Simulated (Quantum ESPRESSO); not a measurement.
## PRu: parallel and opposed starts

Does PRu prefer parallel or opposed moments?

Program: Quantum ESPRESSO 7.5. Level of theory: PBEsol; plane waves with GBRV 1.5 PBEsol potentials, no spin-orbit coupling. Results are calculated unless marked as measured.

This is a report of a sequence of runs, with most program output left out.

## (1) The starting structure

The structure is orthorhombic, space group Pnma (No. 62). Conventional cell: a = 5.533 Å, b = 3.185 Å, c = 6.131 Å, α = 90.00°, β = 90.00°, γ = 90.00°. Nearest to P lie 6 Ru at 2.33 to 2.55 Å. Nearest to Ru lie 6 P at 2.33 to 2.55 Å. Farther neighbours are not listed.

The cell comes from Materials Project 2023-11-01, a database of computed structures, and need not be the stable phase.

## (2) Run 1 (ferro ++++)

The signs are those of the starting moments on the seeded atoms, the atoms that are given a moment.

File pw.in:

```
&CONTROL
  calculation = 'scf'
  prefix = 'pwscf'
  outdir = './tmp'
  pseudo_dir = './pseudo'
  disk_io = 'nowf'
/
&SYSTEM
  ibrav = 0
  celldm(1) = 8
  nat = 8
  ntyp = 2
  ecutwfc = 40
  ecutrho = 280
  nbnd = 58
  occupations = 'smearing'
  smearing = 'fd'
  degauss = 0.00734986
  nspin = 2
  starting_magnetization(1) = 0
  starting_magnetization(2) = 0.0938
/
&ELECTRONS
  conv_thr = 1.6d-08
  electron_maxstep = 150
  mixing_beta = 0.3
/
ATOMIC_SPECIES
P      30.9738 p_pbesol_v1.5.uspp.F.UPF
Ru    101.0700 ru_pbesol_v1.2.uspp.F.UPF
CELL_PARAMETERS alat
   1.3070732433512    0.0000000000000    0.0000000000000
   0.0000000000000    0.7523317058016    0.0000000000000
   0.0000000000000    0.0000000000000    1.4483009333578
ATOMIC_POSITIONS crystal
P       0.6897115700    0.2500000000    0.0658552800
P       0.3102884300    0.7500000000    0.9341447200
P       0.1897115700    0.2500000000    0.4341447200
P       0.8102884300    0.7500000000    0.5658552800
Ru      0.4860591900    0.2500000000    0.7071238800
Ru      0.5139408100    0.7500000000    0.2928761200
Ru      0.9860591900    0.2500000000    0.7928761200
Ru      0.0139408100    0.7500000000    0.2071238800
K_POINTS automatic
6 8 4 0 0 0
```

On the command line:

```console
$ OMP_NUM_THREADS=1 mpirun -n 4 pw.x -nk 4 -in pw.in > pw.out
```

The job ended after 3.3 min (4 MPI ranks of Arm Neoverse V1, shared host; peak memory 0.86 GiB).

Spin moment in the atom's sphere by atom:

| atom | spin moment in the atom's sphere (μB) |
| --- | --- |
| P1 | 0.0000 |
| P2 | 0.0000 |
| P3 | 0.0000 |
| P4 | 0.0000 |
| Ru5 | -0.0002 |
| Ru6 | -0.0002 |
| Ru7 | -0.0002 |
| Ru8 | -0.0002 |

Numbers from this step:

- smearing term TS: 0.1406 eV
- magnetization: 0 μB
- absolute magnetization: 0 μB
- final state: non-magnetic

## (3) Start 2: antiferro +−+−

Changes to pw.in since step 2:

```diff
@@ -11,6 +11,6 @@
   nat = 8
-  ntyp = 2
+  ntyp = 3
   ecutwfc = 40
   ecutrho = 280
-  nbnd = 58
+  nbnd = 55
   occupations = 'smearing'
@@ -21,2 +21,3 @@
   starting_magnetization(2) = 0.0938
+  starting_magnetization(3) = -0.0938
 /
@@ -29,3 +30,4 @@
 P      30.9738 p_pbesol_v1.5.uspp.F.UPF
-Ru    101.0700 ru_pbesol_v1.2.uspp.F.UPF
+Ru1   101.0700 ru_pbesol_v1.2.uspp.F.UPF
+Ru2   101.0700 ru_pbesol_v1.2.uspp.F.UPF
 CELL_PARAMETERS alat
@@ -39,6 +41,6 @@
 P       0.8102884300    0.7500000000    0.5658552800
-Ru      0.4860591900    0.2500000000    0.7071238800
-Ru      0.5139408100    0.7500000000    0.2928761200
-Ru      0.9860591900    0.2500000000    0.7928761200
-Ru      0.0139408100    0.7500000000    0.2071238800
+Ru1     0.4860591900    0.2500000000    0.7071238800
+Ru2     0.5139408100    0.7500000000    0.2928761200
+Ru1     0.9860591900    0.2500000000    0.7928761200
+Ru2     0.0139408100    0.7500000000    0.2071238800
 K_POINTS automatic
```

It took 3.5 min on 4 MPI ranks; peak memory 0.84 GiB.

Spin moment in the atom's sphere by atom:

| atom | spin moment in the atom's sphere (μB) |
| --- | --- |
| P1 | 0.0000 |
| P2 | 0.0000 |
| P3 | 0.0000 |
| P4 | 0.0000 |
| Ru5 | -0.0006 |
| Ru6 | 0.0006 |
| Ru7 | -0.0006 |
| Ru8 | 0.0006 |

Numbers from this step:

```
smearing term TS       : 0.1406 eV
magnetization          : 0 μB
absolute magnetization : 0 μB
final state            : non-magnetic
```

## (4) Run 3 (antiferro +−−+)

Changes to pw.in since step 3:

```diff
@@ -43,4 +43,4 @@
 Ru2     0.5139408100    0.7500000000    0.2928761200
-Ru1     0.9860591900    0.2500000000    0.7928761200
-Ru2     0.0139408100    0.7500000000    0.2071238800
+Ru2     0.9860591900    0.2500000000    0.7928761200
+Ru1     0.0139408100    0.7500000000    0.2071238800
 K_POINTS automatic
```

The job ended after 3.5 min (4 MPI ranks; peak memory 0.81 GiB; 14 min of CPU time).

Spin moment in the atom's sphere by atom:

| atom | spin moment in the atom's sphere (μB) |
| --- | --- |
| P1 | 0.0000 |
| P2 | 0.0000 |
| P3 | 0.0000 |
| P4 | 0.0000 |
| Ru5 | -0.0005 |
| Ru6 | 0.0004 |
| Ru7 | 0.0004 |
| Ru8 | -0.0005 |

Numbers from this step:

* smearing term TS: 0.1406 eV
* magnetization: 0 μB
* absolute magnetization: 0 μB
* final state: non-magnetic

## (5) The states side by side

An order is kept where moments of 0.15 μB or more survive with the typed signs; meshes match where a doubled cell samples the same k points as the first cell.

Orders:

| start | final state | typed order kept | energy over the lowest (meV a seeded atom) | largest site moment (μB) | net moment (μB a cell of the first run) | mesh matched | CPU time (s) |
| --- | --- | --- | --- | --- | --- | --- | --- |
| ferro ++++ | non-magnetic | no | 0 | 0 | 6.00e-4 | yes | 789.2 |
| antiferro +-+- | non-magnetic | no | 0 | 6.11e-4 | 0 | yes | 846.8 |
| antiferro +--+ | non-magnetic | no | 0 | 0 | 0 | yes | 834.7 |

## (6) Results

| Property | Result |
| --- | --- |
| lowest state found | non-magnetic (from ferro ++++, antiferro +-+- and antiferro +--+) |
| largest site moment | 0 μB |

The lowest state carries no moment, and no start kept one. This is the lowest of 3 collinear or spinless starts, no proof of the ground state. Energies are free energies at an electronic temperature of 1160 K, which lowers moments and differences where the moments are itinerant.

[Logs and program files are shortened in this print: banners, set-up blocks, solver, clock and traceback lines can be left out without a mark of their own.]

[Logs are printed without paths, hosts, clocks, repeated set-up lines and the standing remarks that a program may print on its own settings, such as how far it seeks lower states.]

[Hosts, paths, dates, database ids (printed as entryN), source tags and the programs' standing remarks are cut or masked in the printed files.]

[Where a cell is said to come from a database of computed structures, the database is the Materials Project.]
